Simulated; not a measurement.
# VClO: which magnetic order is lowest, part 2 of 2

Does VClO prefer parallel or opposed moments?

Plane-wave spin-polarised DFT; first run at PBE with U = 3.2 eV on V d; each input names its own settings.

So far, largest site moment (μB): step 2 (run 1 (ferro ++)) 1.53.

**3. Run 2 (antiferro +−)**

Level of this step: PBE with U = 3.2 eV on V d; plane-wave spin-polarised DFT, collinear, PAW, self-consistent single point; PAW set soft_1.

Opposed moments come next; the k mesh has the same density, so that energies compare.

To compare like with like, the orbital state of the lowest run so far is carried over.

File input.yaml:

```yaml
crystal:
  lattice:
    - [3.3, 0.0, 0.0]
    - [0.0, 3.78, 0.0]
    - [0.0, 0.0, 7.91]
  atoms:
    - { symbol: V, position: [0.0, 0.5, 0.1148], spin: 2.0 }
    - { symbol: V, position: [0.5, 0.0, 0.8852], spin: -2.0 }
    - { symbol: Cl, position: [0.5, 0.5, 0.3279] }
    - { symbol: Cl, position: [0.0, 0.0, 0.6721] }
    - { symbol: O, position: [0.5, 0.5, 0.9542] }
    - { symbol: O, position: [0.0, 0.0, 0.0458] }
magnetization:
  spin_polarized: true
kpoints:
  mp_grid: { grid: [8, 6, 4] }
hamiltonian:
  xc: pbe
  hubbard:
    occupation_matrices:
      a0_more:
        matrix:
          - [0.9245, 0.0, 0.0, -0.211, 0.0]
          - [0.0, 0.2602, 0.0, 0.0, 0.0]
          - [0.0, 0.0, 0.1343, 0.0, 0.0]
          - [-0.211, 0.0, 0.0, 0.318, 0.0]
          - [0.0, 0.0, 0.0, 0.0, 0.9925]
      a0_less:
        matrix:
          - [0.0884, 0.0, 0.0, 0.0557, 0.0]
          - [0.0, 0.2016, 0.0, 0.0, 0.0]
          - [0.0, 0.0, 0.0992, 0.0, 0.0]
          - [0.0557, 0.0, 0.0, 0.1813, 0.0]
          - [0.0, 0.0, 0.0, 0.0, 0.0693]
      a1_more:
        matrix:
          - [0.9245, 0.0, 0.0, -0.211, 0.0]
          - [0.0, 0.2602, 0.0, 0.0, 0.0]
          - [0.0, 0.0, 0.1343, 0.0, 0.0]
          - [-0.211, 0.0, 0.0, 0.318, 0.0]
          - [0.0, 0.0, 0.0, 0.0, 0.9925]
      a1_less:
        matrix:
          - [0.0884, 0.0, 0.0, 0.0557, 0.0]
          - [0.0, 0.2016, 0.0, 0.0, 0.0]
          - [0.0, 0.0, 0.0992, 0.0, 0.0]
          - [0.0557, 0.0, 0.0, 0.1813, 0.0]
          - [0.0, 0.0, 0.0, 0.0, 0.0693]
    sites:
      - { site: 0, l: d, u_eff: 3.2, starting_ns: [{ spin: up, occupation_matrix: a0_more }, { spin: down, occupation_matrix: a0_less }] }
      - { site: 1, l: d, u_eff: 3.2, starting_ns: [{ spin: up, occupation_matrix: a1_less }, { spin: down, occupation_matrix: a1_more }] }
    projectors: ortho-atomic
  pseudopotentials: { kind: paw, paw: { folder: soft_1 } }
scf:
  occupations: { method: fermi_dirac, width: 0.05 }
  lower_state_search: "off"
checkpoint:
  write: ground.run
  compress: false
  write_wavefunctions: false
  write_every: 100000
```

Run with:

```bash
> dft run input.yaml --threads 8 --pin off --max-ram 15360MiB --backend cpu --events-out ev --progress --plain --runs-dir out
```

Numbers of over 12 decimals in the logs are rounded to 6 here.

Output:

```text
[...]
Crystal: 6 atoms, lattice volume = 98.669 Å³
Basis set: ecut = 420 eV, 1957 PW (Γ)
Bands: 34, of which v1, the nominal top of the filled ones, is band 26 counted from 1 (25 counted from 0)
Symmetry: 4 space group operations
[...]
k-points: 60 of 192 (time reversal used)
[...]
Starting moments: Σ|m| = 4 μB on 2 of 6 sites
Starting magnetic order: antiferromagnet; an inversion exchanges its spin sublattices: spin-degenerate at every k-point
[...]
SCF iter   1: F=—  HF=-9127.567942 eV  |F-HF|=—  |Δ(HF+E_count)|=         —  Δρ=1.09e-1 (↑1.09e-1 ↓1.09e-1)  dr2=1.19e2  dr2_m=1.09e0  M=-0.000 μB ∫|m|=6.210 μB  β_m=1.00  ethr=3.10e-3  ⟨swp⟩=7.0  Hψ=17837  notcnv=0
[...]
SCF iter  17: F=-9120.724789 eV  HF=-9120.724789 eV  |F-HF|=1.52e-9  |Δ(HF+E_count)|=   6.09e-8  Δρ=1.61e-6 (↑1.58e-6 ↓1.61e-6)  dr2=3.81e-9  dr2_m=1.41e-9  M=0.000 μB ∫|m|=4.111 μB  ethr=6.50e-11  ⟨swp⟩=1.0  Hψ=11438  notcnv=0
SCF 1 converged in 17 iterations: F = -9120.724789 eV  dr2 = 3.81e-9
[...]
SCF converged after 17 iterations
Magnetization: 0.0000 μB (26.0000 up, 26.0000 down)
Absolute magnetization: 4.1188 μB (∫|ρ↑−ρ↓|, with the PAW one-centre terms)
[...]
Per-site moments (μB) at R_I (Å): [(1.508491, 0.811482), (-1.508492, 0.811482), (-0.00744295, 0.972995), (0.00744261, 0.972995), (0.00729699, 0.811482), (-0.00729914, 0.811482)]
Free energy (F): -9120.724789 eV
[...]
Internal energy: -9120.724789 eV  (E = F + TS)
E sigma→0 (E₀):  -9120.724789 eV
Entropy (-TS):   -0.000000 eV (-0.000 meV/atom)
Fermi energy:    7.202766 eV
[...]
--- Specified on-site occupations, and those of the state reported ---
  electrons in the specified blocks: 6.5386 specified, 6.5329 found
  site 0 (l=d) ↑: largest change of an orbital's occupation 0.0130; electrons 2.6295 specified, 2.6136 found; spectral distance 0.0097
  site 1 (l=d) ↓: largest change of an orbital's occupation 0.0130; electrons 2.6295 specified, 2.6136 found; spectral distance 0.0097
[...]
Occupation matrices written to <dir>
```

Elapsed: 7.5 s, on 8 threads of Arm Neoverse V2, shared host; peak memory 0.66 GiB; 58 s of CPU time.

Site moment by atom:

| atom | site moment (μB) |
| --- | --- |
| V1 | 1.51 |
| V2 | -1.51 |
| Cl3 | -0.01 |
| Cl4 | 0.01 |
| O5 | 0.01 |
| O6 | -0.01 |

The run ends antiferromagnetic, with moments up to 1.51 μB, 3.26 meV an atom above the first run in free energy.

**4. Run 3 (antiferro q=(0,1/2,0) +−+−)**

Wavevectors q are in fractions of the reciprocal vectors of the first cell as typed.

The shells start from the occupation matrices of the lowest run so far, in the hope that the orders share one orbital state.

This order needs a doubled cell of 12 atoms.

Changes to input.yaml since step 3:

```diff
@@ -3,11 +3,17 @@
     - [3.3, 0.0, 0.0]
-    - [0.0, 3.78, 0.0]
+    - [0.0, 7.56, 0.0]
     - [0.0, 0.0, 7.91]
   atoms:
-    - { symbol: V, position: [0.0, 0.5, 0.1148], spin: 2.0 }
-    - { symbol: V, position: [0.5, 0.0, 0.8852], spin: -2.0 }
-    - { symbol: Cl, position: [0.5, 0.5, 0.3279] }
+    - { symbol: V, position: [0.0, 0.25, 0.1148], spin: 2.0 }
+    - { symbol: V, position: [0.0, 0.75, 0.1148], spin: -2.0 }
+    - { symbol: V, position: [0.5, 0.0, 0.8852], spin: 2.0 }
+    - { symbol: V, position: [0.5, 0.5, 0.8852], spin: -2.0 }
+    - { symbol: Cl, position: [0.5, 0.25, 0.3279] }
+    - { symbol: Cl, position: [0.5, 0.75, 0.3279] }
     - { symbol: Cl, position: [0.0, 0.0, 0.6721] }
-    - { symbol: O, position: [0.5, 0.5, 0.9542] }
+    - { symbol: Cl, position: [0.0, 0.5, 0.6721] }
+    - { symbol: O, position: [0.5, 0.25, 0.9542] }
+    - { symbol: O, position: [0.5, 0.75, 0.9542] }
     - { symbol: O, position: [0.0, 0.0, 0.0458] }
+    - { symbol: O, position: [0.0, 0.5, 0.0458] }
 magnetization:
@@ -15,3 +21,3 @@
 kpoints:
-  mp_grid: { grid: [8, 6, 4] }
+  mp_grid: { grid: [8, 3, 4] }
 hamiltonian:
@@ -50,3 +56,5 @@
       - { site: 0, l: d, u_eff: 3.2, starting_ns: [{ spin: up, occupation_matrix: a0_more }, { spin: down, occupation_matrix: a0_less }] }
-      - { site: 1, l: d, u_eff: 3.2, starting_ns: [{ spin: up, occupation_matrix: a1_less }, { spin: down, occupation_matrix: a1_more }] }
+      - { site: 1, l: d, u_eff: 3.2, starting_ns: [{ spin: up, occupation_matrix: a0_less }, { spin: down, occupation_matrix: a0_more }] }
+      - { site: 2, l: d, u_eff: 3.2, starting_ns: [{ spin: up, occupation_matrix: a1_more }, { spin: down, occupation_matrix: a1_less }] }
+      - { site: 3, l: d, u_eff: 3.2, starting_ns: [{ spin: up, occupation_matrix: a1_less }, { spin: down, occupation_matrix: a1_more }] }
     projectors: ortho-atomic
```

Output:

```text
[...]
Crystal: 12 atoms, lattice volume = 197.339 Å³
Basis set: ecut = 420 eV, 3877 PW (Γ)
Bands: 68, of which v1, the nominal top of the filled ones, is band 52 counted from 1 (51 counted from 0)
Symmetry: 4 space group operations
[...]
k-points: 35 of 96
[...]
Starting moments: Σ|m| = 8 μB on 4 of 12 sites
[...]
Free energy (F): -18241.515830 eV
[...]
Internal energy: -18241.515830 eV  (E = F + TS)
E sigma→0 (E₀):  -18241.515830 eV
Fermi energy:    7.158021 eV
[...]
--- Specified on-site occupations, and those of the state reported ---
  electrons in the specified blocks: 13.0772 specified, 13.0803 found
[...]
Occupation matrices written to <dir>
[key lines of the parts left out:]
SCF converged after 16 iterations
Magnetization: 0.0000 μB (52.0000 up, 52.0000 down)
```

Elapsed: 5.9 s, on 8 threads; peak memory 1.3 GiB.

Site moment by atom:

| atom | site moment (μB) |
| --- | --- |
| V1 | 1.52 |
| V2 | -1.52 |
| V3 | 1.52 |
| V4 | -1.52 |
| Cl5 | -0.01 |
| Cl6 | 0.01 |
| Cl7 | -0.01 |
| Cl8 | 0.01 |
| O9 | 0.00 |
| O10 | 0.00 |
| O11 | 0.00 |
| O12 | 0.00 |

The run ends antiferromagnetic, with moments up to 1.52 μB, 2.26 meV an atom below the first run in free energy.

**5. Order 4, typed as antiferro q=(1/2,0,0) +−+−**

The density is converged from the given moments; the state reached depends on that start.

The shells start from the occupation matrices of the lowest run so far, in the hope that the orders share one orbital state.

This order needs a doubled cell of 12 atoms.

This run holds the same structure in another cell (a 3.300 → 6.600 Å, b 7.560 → 3.780 Å).

File input.yaml:

```yaml
crystal:
  lattice:
    - [6.6, 0.0, 0.0]
    - [0.0, 3.78, 0.0]
    - [0.0, 0.0, 7.91]
  atoms:
    - { symbol: V, position: [0.0, 0.5, 0.1148], spin: 2.0 }
    - { symbol: V, position: [0.5, 0.5, 0.1148], spin: -2.0 }
    - { symbol: V, position: [0.25, 0.0, 0.8852], spin: 2.0 }
    - { symbol: V, position: [0.75, 0.0, 0.8852], spin: -2.0 }
    - { symbol: Cl, position: [0.25, 0.5, 0.3279] }
    - { symbol: Cl, position: [0.75, 0.5, 0.3279] }
    - { symbol: Cl, position: [0.0, 0.0, 0.6721] }
    - { symbol: Cl, position: [0.5, 0.0, 0.6721] }
    - { symbol: O, position: [0.25, 0.5, 0.9542] }
    - { symbol: O, position: [0.75, 0.5, 0.9542] }
    - { symbol: O, position: [0.0, 0.0, 0.0458] }
    - { symbol: O, position: [0.5, 0.0, 0.0458] }
magnetization:
  spin_polarized: true
kpoints:
  mp_grid: { grid: [4, 6, 4] }
hamiltonian:
  xc: pbe
  hubbard:
    occupation_matrices:
      a0_more:
        matrix:
          - [0.925, 0.0, 0.0136, -0.2105, 0.0]
          - [0.0, 0.2529, 0.0, 0.0, -0.009]
          - [0.0136, 0.0, 0.1341, -0.006, 0.0]
          - [-0.2105, 0.0, -0.006, 0.3202, 0.0]
          - [0.0, -0.009, 0.0, 0.0, 0.9916]
      a0_less:
        matrix:
          - [0.089, 0.0, 0.0005, 0.0558, 0.0]
          - [0.0, 0.2058, 0.0, 0.0, -0.0016]
          - [0.0005, 0.0, 0.0989, 0.0005, 0.0]
          - [0.0558, 0.0, 0.0005, 0.1794, 0.0]
          - [0.0, -0.0016, 0.0, 0.0, 0.073]
      a1_more:
        matrix:
          - [0.925, 0.0, 0.0136, -0.2105, 0.0]
          - [0.0, 0.2529, 0.0, 0.0, -0.009]
          - [0.0136, 0.0, 0.1341, -0.006, 0.0]
          - [-0.2105, 0.0, -0.006, 0.3202, 0.0]
          - [0.0, -0.009, 0.0, 0.0, 0.9916]
      a1_less:
        matrix:
          - [0.089, 0.0, 0.0005, 0.0558, 0.0]
          - [0.0, 0.2058, 0.0, 0.0, -0.0016]
          - [0.0005, 0.0, 0.0989, 0.0005, 0.0]
          - [0.0558, 0.0, 0.0005, 0.1794, 0.0]
          - [0.0, -0.0016, 0.0, 0.0, 0.073]
    sites:
      - { site: 0, l: d, u_eff: 3.2, starting_ns: [{ spin: up, occupation_matrix: a0_more }, { spin: down, occupation_matrix: a0_less }] }
      - { site: 1, l: d, u_eff: 3.2, starting_ns: [{ spin: up, occupation_matrix: a0_less }, { spin: down, occupation_matrix: a0_more }] }
      - { site: 2, l: d, u_eff: 3.2, starting_ns: [{ spin: up, occupation_matrix: a1_more }, { spin: down, occupation_matrix: a1_less }] }
      - { site: 3, l: d, u_eff: 3.2, starting_ns: [{ spin: up, occupation_matrix: a1_less }, { spin: down, occupation_matrix: a1_more }] }
    projectors: ortho-atomic
  pseudopotentials: { kind: paw, paw: { folder: soft_1 } }
scf:
  occupations: { method: fermi_dirac, width: 0.05 }
  lower_state_search: "off"
checkpoint:
  write: ground.run
  compress: false
  write_wavefunctions: false
  write_every: 100000
```

Output:

```text
Warning: crystal.symmetry: narrowed to the stabiliser of the occupation matrices — unitary ops 4 → 2, anti-unitary 4 → 2; lowered by the specified shells (site 0, l: d), (site 1, l: d), (site 2, l: d), (site 3, l: d); largest admitted image defect 4.4e-16, smallest excluded 2.7e-2 — at a splitting's scale: the group the occupation matrices' own texture admits
[...]
Free energy (F): -18241.496162 eV
[...]
Internal energy: -18241.496162 eV  (E = F + TS)
E sigma→0 (E₀):  -18241.496162 eV
Fermi energy:    7.207302 eV
[...]
--- Specified on-site occupations, and those of the state reported ---
  electrons in the specified blocks: 13.0796 specified, 13.0726 found
[...]
Occupation matrices written to <dir>
[key lines of the parts left out:]
SCF converged after 21 iterations
Magnetization: -0.0000 μB (52.0000 up, 52.0000 down)
```

The job ended after 24 s (8 threads; peak memory 1.8 GiB).

The run ends antiferromagnetic, with moments up to 1.51 μB, 0.622 meV an atom below the first run in free energy.

**6. Start 5: ferro ++**

A self-consistent run from these starting moments shows which magnetic state they lead to.

The same order again, its shells started from the orbital state of the lowest run.

File input.yaml:

```yaml
crystal:
  lattice:
    - [3.3, 0.0, 0.0]
    - [0.0, 3.78, 0.0]
    - [0.0, 0.0, 7.91]
  atoms:
    - { symbol: V, position: [0.0, 0.5, 0.1148], spin: 2.0 }
    - { symbol: V, position: [0.5, 0.0, 0.8852], spin: 2.0 }
    - { symbol: Cl, position: [0.5, 0.5, 0.3279] }
    - { symbol: Cl, position: [0.0, 0.0, 0.6721] }
    - { symbol: O, position: [0.5, 0.5, 0.9542] }
    - { symbol: O, position: [0.0, 0.0, 0.0458] }
magnetization:
  spin_polarized: true
kpoints:
  mp_grid: { grid: [8, 6, 4] }
hamiltonian:
  xc: pbe
  hubbard:
    occupation_matrices:
      a0_more:
        matrix:
          - [0.925, 0.0, 0.0136, -0.2105, 0.0]
          - [0.0, 0.2529, 0.0, 0.0, -0.009]
          - [0.0136, 0.0, 0.1341, -0.006, 0.0]
          - [-0.2105, 0.0, -0.006, 0.3202, 0.0]
          - [0.0, -0.009, 0.0, 0.0, 0.9916]
      a0_less:
        matrix:
          - [0.089, 0.0, 0.0005, 0.0558, 0.0]
          - [0.0, 0.2058, 0.0, 0.0, -0.0016]
          - [0.0005, 0.0, 0.0989, 0.0005, 0.0]
          - [0.0558, 0.0, 0.0005, 0.1794, 0.0]
          - [0.0, -0.0016, 0.0, 0.0, 0.073]
      a1_more:
        matrix:
          - [0.925, 0.0, 0.0136, -0.2105, 0.0]
          - [0.0, 0.2529, 0.0, 0.0, -0.009]
          - [0.0136, 0.0, 0.1341, -0.006, 0.0]
          - [-0.2105, 0.0, -0.006, 0.3202, 0.0]
          - [0.0, -0.009, 0.0, 0.0, 0.9916]
      a1_less:
        matrix:
          - [0.089, 0.0, 0.0005, 0.0558, 0.0]
          - [0.0, 0.2058, 0.0, 0.0, -0.0016]
          - [0.0005, 0.0, 0.0989, 0.0005, 0.0]
          - [0.0558, 0.0, 0.0005, 0.1794, 0.0]
          - [0.0, -0.0016, 0.0, 0.0, 0.073]
    sites:
      - { site: 0, l: d, u_eff: 3.2, starting_ns: [{ spin: up, occupation_matrix: a0_more }, { spin: down, occupation_matrix: a0_less }] }
      - { site: 1, l: d, u_eff: 3.2, starting_ns: [{ spin: up, occupation_matrix: a1_more }, { spin: down, occupation_matrix: a1_less }] }
    projectors: ortho-atomic
  pseudopotentials: { kind: paw, paw: { folder: soft_1 } }
scf:
  occupations: { method: fermi_dirac, width: 0.05 }
  lower_state_search: "off"
checkpoint:
  write: ground.run
  compress: false
  write_wavefunctions: false
  write_every: 100000
```

Output:

```text
[...]
Crystal: 6 atoms, lattice volume = 98.669 Å³
Basis set: ecut = 420 eV, 1957 PW (Γ)
Bands: 34, of which v1, the nominal top of the filled ones, is band 26 counted from 1 (25 counted from 0)
Symmetry: 4 space group operations
k-points: 70 of 192
[...]
Starting moments: Σ|m| = 4 μB on 2 of 6 sites
[...]
Free energy (F): -9120.744347 eV
[...]
Internal energy: -9120.744347 eV  (E = F + TS)
E sigma→0 (E₀):  -9120.744347 eV
Entropy (-TS):   -0.000000 eV (-0.000 meV/atom)
Fermi energy:    7.165101 eV
[...]
--- Specified on-site occupations, and those of the state reported ---
  electrons in the specified blocks: 6.5398 specified, 6.5384 found
[...]
Occupation matrices written to <dir>
[key lines of the parts left out:]
SCF converged after 19 iterations
Magnetization: 4.0000 μB (28.0000 up, 24.0000 down)
```

It took 5.6 s on 8 threads; peak memory 0.75 GiB; 42 s of CPU time.

The run ends ferromagnetic, with moments up to 1.53 μB.

It ends on the same state as the earlier run of this order.

**7. Run 6 (antiferro +−)**

An open shell under U can end in several orbital states, so this order is run again from the occupation matrices of the lowest run so far.

Changes to input.yaml since step 6:

```diff
@@ -7,3 +7,3 @@
     - { symbol: V, position: [0.0, 0.5, 0.1148], spin: 2.0 }
-    - { symbol: V, position: [0.5, 0.0, 0.8852], spin: 2.0 }
+    - { symbol: V, position: [0.5, 0.0, 0.8852], spin: -2.0 }
     - { symbol: Cl, position: [0.5, 0.5, 0.3279] }
@@ -50,3 +50,3 @@
       - { site: 0, l: d, u_eff: 3.2, starting_ns: [{ spin: up, occupation_matrix: a0_more }, { spin: down, occupation_matrix: a0_less }] }
-      - { site: 1, l: d, u_eff: 3.2, starting_ns: [{ spin: up, occupation_matrix: a1_more }, { spin: down, occupation_matrix: a1_less }] }
+      - { site: 1, l: d, u_eff: 3.2, starting_ns: [{ spin: up, occupation_matrix: a1_less }, { spin: down, occupation_matrix: a1_more }] }
     projectors: ortho-atomic
```

Output:

```text
[...]
Crystal: 6 atoms, lattice volume = 98.669 Å³
Basis set: ecut = 420 eV, 1957 PW (Γ)
Bands: 34, of which v1, the nominal top of the filled ones, is band 26 counted from 1 (25 counted from 0)
Symmetry: 2 space group operations
k-points: 70 of 192 (time reversal used)
[...]
Starting moments: Σ|m| = 4 μB on 2 of 6 sites
[...]
Free energy (F): -9120.724789 eV
[...]
Internal energy: -9120.724789 eV  (E = F + TS)
E sigma→0 (E₀):  -9120.724789 eV
Entropy (-TS):   -0.000000 eV (-0.000 meV/atom)
Fermi energy:    7.202788 eV
[...]
--- Specified on-site occupations, and those of the state reported ---
  electrons in the specified blocks: 6.5398 specified, 6.5329 found
[...]
Occupation matrices written to <dir>
[key lines of the parts left out:]
SCF converged after 20 iterations
Magnetization: 0.0000 μB (26.0000 up, 26.0000 down)
```

The job ended after 10 s (8 threads; peak memory 0.72 GiB; 80 s of CPU time).

The run ends antiferromagnetic, with moments up to 1.51 μB, 3.26 meV an atom above the first run in free energy.

It ends on the same state as the earlier run of this order.

**8. Energies of the orders**

Lowest of the starts tried; no proof of the ground state. Ranking, by row:

| typed order | final state | order kept | energy over the lowest (meV an atom) | energy (meV a magnetic atom) | largest moment (μB) | net moment (μB a cell) | atoms |
| --- | --- | --- | --- | --- | --- | --- | --- |
| antiferro q=(0,1/2,0) +-+- | antiferromagnetic | yes | 0 | 0 | 1.522 | 0 | 12 |
| antiferro q=(1/2,0,0) +-+- | antiferromagnetic | yes | 1.639 | 4.917 | 1.509 | 0 | 12 |
| ferro ++ | ferromagnetic | yes | 2.261 | 6.784 | 1.531 | 4 | 6 |
| antiferro +- | antiferromagnetic | yes | 5.521 | 16.56 | 1.508 | 0 | 6 |

**9. Do the couplings give these energies?**

Couplings from a run on the lowest state (constrained moments), for some of the shells:

| pair | distance (Å) | mean J (meV) | range within the shell (meV) |
| --- | --- | --- | --- |
| V–V | 3.10 | 1.12 | 0.94 |
| V–V | 3.30 | -1.28 | 0 |
| V–V | 3.78 | -2.89 | 0 |
| V–V | 5.02 | -0.0138 | 0 |
| V–V | 5.60 | 0.0380 | 0 |
| V–V | 6.18 | 0.144 | 0.0051 |
| V–V | 6.59 | 0.00349 | 0 |
| V–V | 6.60 | -0.143 | 0 |

With E = −Σ J e·e over ordered pairs, summed pair by pair out to 10.30 Å, the orders cost (meV a magnetic atom):

| typed order | self-consistent | from the couplings |
| --- | --- | --- |
| antiferro q=(0,1/2,0) +-+- | 0.0 | 0.0 |
| antiferro q=(1/2,0,0) +-+- | 4.9 | 8.3 |
| ferro ++ | 6.8 | 8.3 |
| antiferro +- | 16.6 | 18.8 |

**10. What came out**

| Item | Value |
| --- | --- |
| lowest state found | antiferromagnetic (typed antiferro q=(0,1/2,0) +−+−) |
| largest site moment in that state | 1.52 μB |
| net moment a cell in that state | 0 μB |
| next state | antiferromagnetic, 4.92 meV a magnetic atom higher |

Of the runs that finished, the antiferromagnetic state from the start «antiferro q=(0,1/2,0) +−+−» lies lowest, with moments up to 1.52 μB, 4.9 meV a magnetic atom below the next, another antiferromagnetic state. The moments on V change by no more than 2 % between the orders, so they keep their size. A coupling run on the lowest state with moments reads a negative rotation (-14 meV a cell at q = (0.40, 0.00, -0.50) of its cell, a point of a coarse mesh), so another order, collinear or not, may lie lower; for orders in the ranking the self-consistent energies outweigh this reading. The couplings rank the orders as the self-consistent runs do; the largest miss is 3.37 meV, on an order at 4.92 meV.

To bear in mind: Only the starts of this study were tried, which is no proof of the ground state: further patterns and wavevectors are not in the ranking. The cell is a database entry; whether it is the phase that this substance takes at low temperature was not checked, so the results belong to this structure alone. The program's own search for lower states was off in the run that this rests on.

[Logs and program files are shortened in this print: banners, set-up blocks, solver, clock and traceback lines can be left out without a mark of their own.]

[Logs are printed without paths, hosts, clocks, repeated set-up lines and the standing remarks that a program may print on its own settings, such as how far it seeks lower states.]

[Hosts, paths, dates, database ids (printed as entryN), source tags and the programs' standing remarks are cut or masked in the printed files.]

[Where a cell is said to come from a database of computed structures, the database is the Materials Project.]
